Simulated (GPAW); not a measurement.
SnO (Romarchite), treated twice.

```xyz
4
Lattice="3.7986 0.0000 0.0000 0.0000 3.7986 0.0000 0.0000 0.0000 4.8408" Properties=species:S:1:pos:R:3 pbc="T T T"
Sn    1.8993    0.0000    1.1468
Sn    0.0000    1.8993    3.6940
O     0.0000    0.0000    0.0000
O     1.8993    1.8993    0.0000
```

The cell and positions come from the Crystallography Open Database and are kept as given unless a step says otherwise.

The first (GPAW, G0W0 on LDA, PAW, 4×4×4 mesh, 221 bands, screening to 125 eV, Godby-Needs plasmon pole) moved the gap on the mesh from 0.15 eV to 0.23 eV.

**Question.** What gap does the second give (GPAW, G0W0 on LDA, PAW, 4×4×4 mesh, 221 bands, screening to 125 eV, full frequency, Hilbert transform)?

0.29 eV, that is +0.06 eV from the first. These two treatments agree here; that need not hold for other pole counts or grids.

These stock PAW sets were not made for GW.

In the G0W0 run levels were corrected at 2 k points alone, so a gap called «on the mesh» is the least over those, and an edge elsewhere would be missed.

Measured cost of this study's runs, whether or not they are used above (GPAW, LDA, SnO, 4 atoms, k-mesh 4×4×4, cutoff 600 eV), all on 8 MPI ranks of Intel Xeon Platinum 8259CL at 2.50GHz (Skylake/Cascade Lake), shared host:

| run | bands | screening cutoff | frequencies | wall time |
| --- | --- | --- | --- | --- |
| states at fixed density | 231 | – | – | 36 s |
| G0W0 | 221 | 125 eV | plasmon pole | 2.6 min |
| G0W0 | 221 | 125 eV | full frequency | 4.2 min |

Each time is that of one step. Some steps read the files of earlier runs, which need not all be listed here.

[Paths, hosts, dates, memory and timing lines, banners, echoed tables and standing remarks are left out of the program output.]

[Logs are printed without paths, hosts, clocks, repeated set-up lines and the standing remarks that a program may print on its own settings, such as how far it seeks lower states.]

[Runs of the session that timed out or met a known fault of the program may be left out.]

[Hosts, paths, dates, database ids (printed as entryN), source tags and the programs' standing remarks are cut or masked in the printed files.]
